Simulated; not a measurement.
# Meshes and cutoff for the phonons of LiO2 (Fm-3m), part 2 of 3

How do the frequencies of LiO2 (Fm-3m) move with q mesh, k mesh and cutoff?

DFT PBE, scalar-relativistic, plane waves, PAW; PAW set soft_1.

So far, highest frequency on the path or at a solved wavevector (cm⁻¹): step 3 (response at finite wavevector) 508; step 4 (q mesh 2×2×2) 508; step 5 (k-mesh 18×18×18, q mesh 3×3×3) 505. The relaxed cell has a = 4.636 Å (conventional setting).

**6. Another k mesh, k-mesh 6×6×6, q mesh 2×2×2**

The k mesh is changed to 6×6×6 on a small fixed q mesh, to find the coarsest that serves.

input.yaml reads:

```yaml
crystal:
  lattice:
    - [0.0, 2.3179693984, 2.3179693984]
    - [2.3179693984, 0.0, 2.3179693984]
    - [2.3179693984, 2.3179693984, 0.0]
  atoms:
    - { symbol: Li, position: [0.0, 0.0, 0.0] }
    - { symbol: O, position: [0.25, 0.25, 0.25] }
    - { symbol: O, position: [0.75, 0.75, 0.75] }
kpoints:
  mp_grid: { grid: [6, 6, 6] }
hamiltonian:
  xc: pbe
  pseudopotentials: { kind: paw, paw: { folder: soft_1 } }
scf:
  occupations: { method: methfessel_paxton, width: 0.2 }
output:
  eigenvalues: true
phonons:
  method: dfpt
  qmesh: [2, 2, 2]
  temperatures: { t_max: 1000, t_step: 50 }
  qpath:
    path:
      - [[0.0, 0.0, 0.0], [0.5, 0.0, 0.5], [0.625, 0.25, 0.625]]
      - [[0.375, 0.375, 0.75], [0.0, 0.0, 0.0], [0.5, 0.5, 0.5], [0.5, 0.25, 0.75], [0.5, 0.0, 0.5]]
    npoints: 10
```

Run with:

```sh
$ dft run input.yaml --threads 4 --pin off --max-ram 10240MiB --backend cpu --events-out ev --progress --plain --runs-dir out
```

Numbers of over 12 decimals in the logs are rounded to 6 here.

The log of the run:

```text
[...]
Crystal: 3 atoms, lattice volume = 24.909 Å³
Basis set: ecut = 420 eV, 531 PW (Γ), exchange–correlation on 48×48×48 points (8 copies of the dense FFT grid, shifted against one another)
Bands: 12, of which v1, the nominal top of the filled ones, is band 8 counted from 1 (7 counted from 0)
Symmetry: 48 space group operations
k-points: 16 of 216
[...]
SCF iter   1: F=—  HF=-1334.594152 eV  |F-HF|=—  |Δ(HF+E_count)|=         —  Δρ=4.14e-2  dr2=3.47e-1  ethr=3.10e-3  ⟨swp⟩=5.0  Hψ=980  notcnv=0
[...]
SCF iter   8: F=-1334.488304 eV  HF=-1334.488304 eV  |F-HF|=0.00e0  |Δ(HF+E_count)|=  3.64e-12  S|Δr|=    0.00e0  Δρ=2.49e-8  dr2=1.44e-13  ethr=1.00e-12  ⟨swp⟩=4.6  Hψ=657  notcnv=0
[...]
SCF 1 converged in 8 iterations: F = -1334.488304 eV  dr2 = 1.44e-13
[...]
SCF converged after 8 iterations
[...]
Free energy (F): -1334.488304 eV
[...]
Internal energy: -1334.488161 eV  (E = F + TS)
E sigma→0 (E₀):  -1334.488268 eV
Entropy (-TS):   -0.000143 eV (-0.048 meV/atom)
Fermi energy:    3.202535 eV
[...]
--- Band table (eV; the first three rows and the last of 16) ---
  k-point 0: bands = [... 4 lower, 0.5977, 0.5977, 3.3641, 3.3641, 3.3641, 14.7104, 17.2296, 17.2296]
  k-point 1: bands = [... 4 lower, 0.6821, 0.6821, 3.0057, 3.0549, 3.0549, 14.9833, 17.8692, 17.8692]
  k-point 2: bands = [... 4 lower, 0.9735, 0.9735, 2.1554, 2.3301, 2.3301, 16.0639, 19.4538, 19.4538]
  k-point 15: bands = [... 4 lower, -0.9865, 0.3006, 2.6874, 4.1487, 4.3967, 16.9796, 19.0177, 21.0113]
[...]
ASR residual: 6.589e-5 → 0.000e0 eV/Å²; symmetrization residual: 4.527e-7 eV/Å²
  ASR residual per site (eV/Å²): 6.59e-5 2.22e-5 2.22e-5
  Γ frequencies (cm⁻¹): 0.00 0.00 0.00 376.53 376.53 376.53 455.44 455.44 455.44
--- Phonons (arbitrary-q DFPT): 3 irreducible q on the 2×2×2 mesh ---
[...]
interpolated dispersion: 62 rows × 9 modes
[...]
```

The job ended after 6.6 s (4 threads of Arm Neoverse N1, shared host; peak memory 0.39 GiB).

The run finished; it serves as a test, and its numbers are not taken as the result.

**7. Another k mesh, k-mesh 8×8×8, q mesh 2×2×2**

The k mesh is changed to 8×8×8 on a small fixed q mesh, to find the coarsest that serves.

Changes to input.yaml since step 6:

```diff
@@ -10,3 +10,3 @@
 kpoints:
-  mp_grid: { grid: [6, 6, 6] }
+  mp_grid: { grid: [8, 8, 8] }
 hamiltonian:
```

The log of the run:

```text
[...]
Crystal: 3 atoms, lattice volume = 24.909 Å³
Basis set: ecut = 420 eV, 531 PW (Γ), exchange–correlation on 48×48×48 points (8 copies of the dense FFT grid, shifted against one another)
Bands: 12, of which v1, the nominal top of the filled ones, is band 8 counted from 1 (7 counted from 0)
Symmetry: 48 space group operations
k-points: 29 of 512
[...]
SCF iter   1: F=—  HF=-1334.590390 eV  |F-HF|=—  |Δ(HF+E_count)|=         —  Δρ=4.14e-2  dr2=3.48e-1  ethr=3.10e-3  ⟨swp⟩=5.0  Hψ=1783  notcnv=0
[...]
SCF iter   8: F=-1334.484335 eV  HF=-1334.484335 eV  |F-HF|=1.82e-12  |Δ(HF+E_count)|=  2.36e-10  S|Δr|=    0.00e0  Δρ=7.54e-8  dr2=5.45e-13  ethr=1.00e-12  ⟨swp⟩=5.8  Hψ=1603  notcnv=0
SCF 1 converged in 8 iterations: F = -1334.484335 eV  dr2 = 5.45e-13
[...]
SCF converged after 8 iterations
[...]
Free energy (F): -1334.484335 eV
[...]
Internal energy: -1334.482029 eV  (E = F + TS)
E sigma→0 (E₀):  -1334.483758 eV
Entropy (-TS):   -0.002306 eV (-0.769 meV/atom)
Fermi energy:    3.191013 eV
[...]
--- Band table (eV; the first three rows and the last of 29) ---
  k-point 0: bands = [... 4 lower, 0.5979, 0.5979, 3.3642, 3.3642, 3.3642, 14.7092, 17.2289, 17.2289]
  k-point 1: bands = [... 4 lower, 0.6442, 0.6442, 3.1579, 3.1853, 3.1853, 14.8352, 17.5947, 17.5947]
  k-point 2: bands = [... 4 lower, 0.7974, 0.7974, 2.6108, 2.7204, 2.7204, 15.4596, 18.5947, 18.5947]
  k-point 28: bands = [... 4 lower, -1.0502, 1.4615, 1.4615, 4.2499, 4.2932, 17.2672, 19.9961, 19.9961]
[...]
ASR residual: 7.966e-5 → 0.000e0 eV/Å²; symmetrization residual: 4.008e-7 eV/Å²
  ASR residual per site (eV/Å²): 7.97e-5 1.89e-5 1.89e-5
  Γ frequencies (cm⁻¹): 0.00 0.00 0.00 377.28 377.28 377.28 454.87 454.87 454.87
--- Phonons (arbitrary-q DFPT): 3 irreducible q on the 2×2×2 mesh ---
[...]
interpolated dispersion: 62 rows × 9 modes
[...]
```

Elapsed: 12 s, on 4 threads; peak memory 0.47 GiB; 44 s of CPU time.

The run finished; it serves as a test, and its numbers are not taken as the result.

**8. Another k mesh, k-mesh 12×12×12, q mesh 2×2×2**

The k mesh is changed to 12×12×12 on a small fixed q mesh, to find the coarsest that serves.

Changes to input.yaml since step 7:

```diff
@@ -10,3 +10,3 @@
 kpoints:
-  mp_grid: { grid: [8, 8, 8] }
+  mp_grid: { grid: [12, 12, 12] }
 hamiltonian:
```

The log of the run:

```text
[...]
Crystal: 3 atoms, lattice volume = 24.909 Å³
Basis set: ecut = 420 eV, 531 PW (Γ), exchange–correlation on 48×48×48 points (8 copies of the dense FFT grid, shifted against one another)
Bands: 12, of which v1, the nominal top of the filled ones, is band 8 counted from 1 (7 counted from 0)
Symmetry: 48 space group operations
k-points: 72 of 1728
[...]
k-point 71: bands = [... 4 lower, -1.0508, 1.4606, 1.4606, 4.2489, 4.2922, 17.2670, 19.9959, 19.9959]
[...]
ASR residual: 8.104e-5 → 0.000e0 eV/Å²; symmetrization residual: 4.047e-7 eV/Å²
  ASR residual per site (eV/Å²): 8.10e-5 1.71e-5 1.71e-5
  Γ frequencies (cm⁻¹): 0.00 0.00 0.00 377.55 377.55 377.55 455.84 455.84 455.84
--- Phonons (arbitrary-q DFPT): 3 irreducible q on the 2×2×2 mesh ---
[...]
interpolated dispersion: 62 rows × 9 modes
[...]
[key lines of the parts left out:]
SCF converged after 8 iterations
Free energy (F): -1334.487146 eV
Fermi energy:    3.196438 eV
```

Elapsed: 31 s, on 4 threads; peak memory 0.68 GiB.

Frequencies (cm⁻¹) solved at each irreducible wavevector; negative means imaginary. Frequencies by wavevector, by row:

```csv
q in reciprocal lattice units,star,mode 1,mode 2,mode 3,mode 4,mode 5,mode 6,mode 7,mode 8,mode 9
0 0 0,1,0,0,0,377.6,377.6,377.6,455.8,455.8,455.8
0 0 -0.5,4,-371.4,-371.4,-325.1,-325.1,-68.4,277.7,463.3,463.3,501.1
0 -0.5 -0.5,3,192.6,192.6,275.4,275.4,282.1,337.4,432.2,506.7,506.7
```

The highest optical mode at the zone centre (no LO-TO term) is 455.8 cm⁻¹, +1.6 cm⁻¹ against the base run.

**9. Another k mesh, q mesh 2×2×2**

The k mesh is changed to 16×16×16 on a small fixed q mesh, to find the coarsest that serves.

Changes to input.yaml since step 8:

```diff
@@ -10,3 +10,3 @@
 kpoints:
-  mp_grid: { grid: [12, 12, 12] }
+  mp_grid: { grid: [16, 16, 16] }
 hamiltonian:
```

The log of the run:

```text
[...]
Crystal: 3 atoms, lattice volume = 24.909 Å³
Basis set: ecut = 420 eV, 531 PW (Γ), exchange–correlation on 48×48×48 points (8 copies of the dense FFT grid, shifted against one another)
Bands: 12, of which v1, the nominal top of the filled ones, is band 8 counted from 1 (7 counted from 0)
Symmetry: 48 space group operations
k-points: 145 of 4096
[...]
k-point 144: bands = [... 4 lower, -1.0507, 1.4607, 1.4607, 4.2490, 4.2923, 17.2672, 19.9960, 19.9960]
[...]
ASR residual: 7.820e-5 → 0.000e0 eV/Å²; symmetrization residual: 2.713e-7 eV/Å²
  ASR residual per site (eV/Å²): 7.82e-5 2.37e-5 2.37e-5
  Γ frequencies (cm⁻¹): 0.00 0.00 0.00 368.37 368.37 368.37 454.20 454.20 454.20
--- Phonons (arbitrary-q DFPT): 3 irreducible q on the 2×2×2 mesh ---
[...]
interpolated dispersion: 62 rows × 9 modes
[...]
[key lines of the parts left out:]
SCF converged after 8 iterations
Free energy (F): -1334.487769 eV
Fermi energy:    3.197775 eV
```

Run time: 68 s. Hardware: 4 threads; peak memory 1.1 GiB; 4.4 min of CPU time.

The highest optical mode at the zone centre (no LO-TO term) is 454.2 cm⁻¹, +0.0 cm⁻¹ against the base run.

**10. Another k mesh, k-mesh 24×24×24, q mesh 2×2×2**

The k mesh is changed to 24×24×24 on a small fixed q mesh, to find the coarsest that serves.

Changes to input.yaml since step 9:

```diff
@@ -10,3 +10,3 @@
 kpoints:
-  mp_grid: { grid: [16, 16, 16] }
+  mp_grid: { grid: [24, 24, 24] }
 hamiltonian:
```

The log of the run:

```text
[...]
Crystal: 3 atoms, lattice volume = 24.909 Å³
Basis set: ecut = 420 eV, 531 PW (Γ), exchange–correlation on 48×48×48 points (8 copies of the dense FFT grid, shifted against one another)
Bands: 12, of which v1, the nominal top of the filled ones, is band 8 counted from 1 (7 counted from 0)
Symmetry: 48 space group operations
k-points: 413 of 13824
[...]
k-point 412: bands = [... 4 lower, -1.0509, 1.4605, 1.4605, 4.2488, 4.2921, 17.2671, 19.9960, 19.9960]
[...]
ASR residual: 7.675e-5 → 0.000e0 eV/Å²; symmetrization residual: 3.747e-7 eV/Å²
  ASR residual per site (eV/Å²): 7.68e-5 1.96e-5 1.96e-5
  Γ frequencies (cm⁻¹): 0.00 0.00 0.00 366.38 366.38 366.38 453.72 453.72 453.72
--- Phonons (arbitrary-q DFPT): 3 irreducible q on the 2×2×2 mesh ---
[...]
interpolated dispersion: 62 rows × 9 modes
[...]
[key lines of the parts left out:]
SCF converged after 8 iterations
Free energy (F): -1334.488097 eV
Fermi energy:    3.197712 eV
```

It took 3.6 min on 4 threads; peak memory 2.8 GiB; 14 min of CPU time.

Frequencies (cm⁻¹) solved at each irreducible wavevector; negative means imaginary. Frequencies by wavevector, by row:

```csv
q in reciprocal lattice units,star,mode 1,mode 2,mode 3,mode 4,mode 5,mode 6,mode 7,mode 8,mode 9
0 0 0,1,0,0,0,366.4,366.4,366.4,453.7,453.7,453.7
0 0 -0.5,4,-369.6,-369.6,-322.1,-322.1,-63,278.2,463.6,463.6,501.5
0 -0.5 -0.5,3,200.2,200.2,276,276,281.4,340.6,431.9,508.6,508.6
```

The highest optical mode at the zone centre (no LO-TO term) is 453.7 cm⁻¹, -0.5 cm⁻¹ against the base run.

**11. Comparing the runs**

Times are for 4 threads of Arm Neoverse N1, shared host. Results by setting:

```csv
no.,k-mesh,lowest mode on the q mesh (acoustic modes at Γ apart) (cm⁻¹),highest frequency on the path or at a solved wavevector (cm⁻¹),time,memory (GiB)
1,12×12×12,-371.4,506.7,31 s,0.68
2,16×16×16,-370.3,508.3,68 s,1.1
3,24×24×24,-369.6,508.6,3.6 min,2.8
```

The phonon density of states has structure finer than the step of the table below, so its rows give means over 25 cm⁻¹, whole bins alone (the curve runs from -375 to 505 cm⁻¹). Peaks (cm⁻¹: height): 12×12×12 -185.0: 0.0129, 265.0: 0.0215, 475.0: 0.0524, 495.0: 0.0790; 16×16×16 -185.0: 0.0128, 265.0: 0.0215, 475.0: 0.0515, 495.0: 0.0744; 24×24×24 -175.0: 0.0127, 265.0: 0.0215, 475.0: 0.0515, 495.0: 0.0727.

The runs together. Table of phonon density of states by wavenumber; means over each step; values in 1/cm⁻¹/cell:

```csv
wavenumber (cm⁻¹),12×12×12,16×16×16,24×24×24
-350,0.00423,0.00399,0.00386
-325,0.00745,0.00728,0.00719
-300,0.00889,0.00881,0.00877
-275,0.00956,0.00949,0.00946
-250,0.0101,0.0100,0.0100
-225,0.0109,0.0107,0.0107
-200,0.0121,0.0119,0.0118
-175,0.0125,0.0125,0.0124
-150,0.0108,0.0108,0.0108
-125,0.00832,0.00836,0.00842
-100,0.00561,0.00564,0.00568
-75,0.00393,0.00390,0.00388
-50,0.00321,0.00321,0.00320
-25,0.00293,0.00295,0.00295
0,0.00291,0.00292,0.00293
25,0.00302,0.00305,0.00306
50,0.00356,0.00353,0.00354
75,0.00476,0.00481,0.00482
100,0.00694,0.00704,0.00704
125,0.0102,0.0102,0.0102
150,0.0121,0.0120,0.0120
175,0.0147,0.0151,0.0151
200,0.0134,0.0138,0.0139
225,0.0152,0.0154,0.0153
250,0.0198,0.0197,0.0196
275,0.0154,0.0159,0.0163
300,0.00376,0.00366,0.00367
325,0.00206,0.00201,0.00202
350,8.2e-4,6.6e-4,6.2e-4
375,1.9e-4,6.5e-5,4.5e-5
400,0,0,0
425,0.00147,0.00164,0.00161
450,0.0263,0.0264,0.0264
475,0.0497,0.0490,0.0490
```

The runs together, line Li. Table of partial phonon density of states, Li by wavenumber; read off at these points; values in 1/cm⁻¹/cell:

```csv
wavenumber (cm⁻¹),12×12×12,16×16×16,24×24×24
-375.0,5.0e-5,4.2e-5,3.7e-5
-350.0,4.6e-4,4.4e-4,4.2e-4
-325.0,8.1e-4,8.0e-4,8.0e-4
-300.0,8.2e-4,8.2e-4,8.1e-4
-275.0,8.2e-4,8.3e-4,8.3e-4
-250.0,8.9e-4,8.9e-4,8.9e-4
-225.0,8.6e-4,8.5e-4,8.6e-4
-200.0,0.00101,0.00104,0.00104
-175.0,0.00122,0.00122,0.00122
-150.0,0.00116,0.00117,0.00118
-125.0,9.1e-4,8.8e-4,8.5e-4
-100.0,6.3e-4,6.7e-4,6.9e-4
-75.0,5.2e-4,5.5e-4,5.5e-4
-50.0,3.3e-4,4.0e-4,3.8e-4
-25.0,2.3e-4,1.6e-4,1.3e-4
0.0,6.6e-5,6.4e-5,5.5e-5
25.0,2.1e-4,2.2e-4,2.9e-4
50.0,3.4e-4,4.4e-4,4.3e-4
75.0,7.5e-4,6.8e-4,6.5e-4
100.0,0.00113,0.00104,0.00105
125.0,0.00124,0.00124,0.00126
150.0,0.00171,0.00176,0.00176
175.0,0.00126,0.00133,0.00135
200.0,7.2e-4,8.2e-4,8.5e-4
225.0,1.0e-3,0.00106,0.00106
250.0,9.9e-4,9.2e-4,9.1e-4
275.0,6.5e-4,6.6e-4,6.7e-4
300.0,1.7e-4,1.5e-4,1.6e-4
325.0,1.0e-4,6.6e-5,6.7e-5
350.0,4.7e-5,2.1e-5,2.0e-5
375.0,3.0e-6,0,0
400.0,0,0,0
425.0,5.7e-4,7.7e-4,7.5e-4
450.0,0.0234,0.0236,0.0235
468.5,0.0434,0.0424,0.0423
475.0,0.0418,0.0411,0.0412
491.5,0.0448,0.0431,0.0426
500.0,0.0385,0.0373,0.0373
525.0,7.4e-5,2.1e-4,2.3e-4
```

**12. Another cutoff, cutoff 170 eV, q mesh 2×2×2**

The cutoff is set to 170 eV on a small fixed q mesh.

Changes to input.yaml since step 10:

```diff
@@ -10,3 +10,3 @@
 kpoints:
-  mp_grid: { grid: [24, 24, 24] }
+  mp_grid: { grid: [16, 16, 16] }
 hamiltonian:
@@ -27 +27,3 @@
     npoints: 10
+basis:
+  ecutwfc: 170
```

The log of the run:

```text
Warning: basis.ecutwfc = 170 eV is below the records' recommended 420 eV, and the density's cutoff is lower with it unless basis.ecutrho_ratio is high enough to keep the records' density cutoff: compare with a run at a higher cutoff
[...]
Crystal: 3 atoms, lattice volume = 24.909 Å³
Basis set: ecut = 170 eV, 137 PW (Γ), exchange–correlation on 30×30×30 points (8 copies of the dense FFT grid, shifted against one another)
Bands: 12, of which v1, the nominal top of the filled ones, is band 8 counted from 1 (7 counted from 0)
Symmetry: 48 space group operations
k-points: 145 of 4096
[...]
SCF iter   1: F=—  HF=-1315.407919 eV  |F-HF|=—  |Δ(HF+E_count)|=         —  Δρ=2.56e-1  dr2=7.18e0  ethr=3.10e-3  ⟨swp⟩=4.9  Hψ=8990  notcnv=0
[...]
SCF iter   8: F=-1312.233638 eV  HF=-1312.233638 eV  |F-HF|=6.82e-13  |Δ(HF+E_count)|=  1.07e-11  S|Δr|=    0.00e0  Δρ=5.86e-8  dr2=7.08e-13  ethr=1.00e-12  ⟨swp⟩=5.1  Hψ=6342  notcnv=0
SCF 1 converged in 8 iterations: F = -1312.233638 eV  dr2 = 7.08e-13
[...]
SCF converged after 8 iterations
[...]
Free energy (F): -1312.233638 eV
[...]
Internal energy: -1312.232002 eV  (E = F + TS)
E sigma→0 (E₀):  -1312.233229 eV
Entropy (-TS):   -0.001636 eV (-0.545 meV/atom)
Fermi energy:    3.077397 eV
[...]
--- Band table (eV; the first three rows and the last of 145) ---
  k-point 0: bands = [... 4 lower, 1.3966, 1.3966, 1.9296, 1.9296, 1.9296, 14.1178, 17.4655, 17.4655]
  k-point 1: bands = [... 4 lower, 1.4147, 1.4147, 2.6468, 2.6468, 3.0758, 14.4764, 17.5992, 17.5992]
  k-point 2: bands = [... 4 lower, 1.4686, 1.4686, 2.4747, 2.4747, 2.8205, 14.6451, 17.8884, 17.8884]
  k-point 144: bands = [... 4 lower, -0.0371, 2.0383, 2.0383, 4.7973, 4.8622, 17.9236, 20.5139, 20.5139]
[...]
ASR residual: 5.260e-2 → 0.000e0 eV/Å²; symmetrization residual: 7.033e-8 eV/Å²
  ASR residual per site (eV/Å²): 2.64e-2 5.26e-2 5.26e-2
  Γ frequencies (cm⁻¹): -567.21 -567.21 -567.21 0.00 0.00 0.00 666.40 666.40 666.40
--- Phonons (arbitrary-q DFPT): 3 irreducible q on the 2×2×2 mesh ---
[...]
interpolated dispersion: 62 rows × 9 modes
[...]
```

Wall time 26 s (4 threads); peak memory 0.7 GiB.

The run finished; it serves as a test, and its numbers are not taken as the result.

**13. Another cutoff, cutoff 230 eV, q mesh 2×2×2**

The cutoff is set to 230 eV on a small fixed q mesh.

Changes to input.yaml since step 12:

```diff
@@ -28,2 +28,2 @@
 basis:
-  ecutwfc: 170
+  ecutwfc: 230
```

The log of the run:

```text
[...]
Crystal: 3 atoms, lattice volume = 24.909 Å³
Basis set: ecut = 230 eV, 181 PW (Γ), exchange–correlation on 36×36×36 points (8 copies of the dense FFT grid, shifted against one another)
Bands: 12, of which v1, the nominal top of the filled ones, is band 8 counted from 1 (7 counted from 0)
Symmetry: 48 space group operations
k-points: 145 of 4096
[...]
SCF iter   1: F=—  HF=-1329.918133 eV  |F-HF|=—  |Δ(HF+E_count)|=         —  Δρ=9.54e-2  dr2=1.03e0  ethr=3.10e-3  ⟨swp⟩=5.0  Hψ=9298  notcnv=0
[...]
SCF iter   8: F=-1329.536071 eV  HF=-1329.536071 eV  |F-HF|=2.27e-13  |Δ(HF+E_count)|=  2.27e-12  S|Δr|=    0.00e0  Δρ=2.55e-8  dr2=1.74e-13  ethr=1.00e-12  ⟨swp⟩=4.7  Hψ=6973  notcnv=0
SCF 1 converged in 8 iterations: F = -1329.536071 eV  dr2 = 1.74e-13
[...]
SCF converged after 8 iterations
[...]
Free energy (F): -1329.536071 eV
[...]
Internal energy: -1329.536508 eV  (E = F + TS)
E sigma→0 (E₀):  -1329.536180 eV
Entropy (-TS):   0.000436 eV (0.145 meV/atom)
Fermi energy:    3.344099 eV
[...]
--- Band table (eV; the first three rows and the last of 145) ---
  k-point 0: bands = [... 4 lower, 0.9288, 0.9288, 3.5248, 3.5248, 3.5248, 14.4994, 17.2232, 17.2232]
  k-point 1: bands = [... 4 lower, 0.9425, 0.9425, 3.5231, 3.5231, 3.6509, 14.5522, 17.3199, 17.3199]
  k-point 2: bands = [... 4 lower, 0.9291, 0.9291, 3.3925, 3.3925, 3.4818, 14.6823, 17.5973, 17.5973]
  k-point 144: bands = [... 4 lower, -1.1504, 1.5528, 1.5528, 4.2766, 4.3131, 17.2768, 19.9571, 19.9571]
[...]
ASR residual: 1.532e-4 → 0.000e0 eV/Å²; symmetrization residual: 4.479e-7 eV/Å²
  ASR residual per site (eV/Å²): 1.53e-4 2.51e-5 2.51e-5
  Γ frequencies (cm⁻¹): 0.00 0.00 0.00 442.02 442.02 442.02 456.43 456.43 456.43
--- Phonons (arbitrary-q DFPT): 3 irreducible q on the 2×2×2 mesh ---
[...]
interpolated dispersion: 62 rows × 9 modes
[...]
```

It took 37 s on 4 threads; peak memory 0.74 GiB; 2.3 min of CPU time.

The run finished; it serves as a test, and its numbers are not taken as the result.

(Continued in part 3 of 3.)

[Logs are printed without paths, hosts, clocks, repeated set-up lines and the standing remarks that a program may print on its own settings, such as how far it seeks lower states.]

[Hosts, paths, dates, database ids (printed as entryN), source tags and the programs' standing remarks are cut or masked in the printed files.]
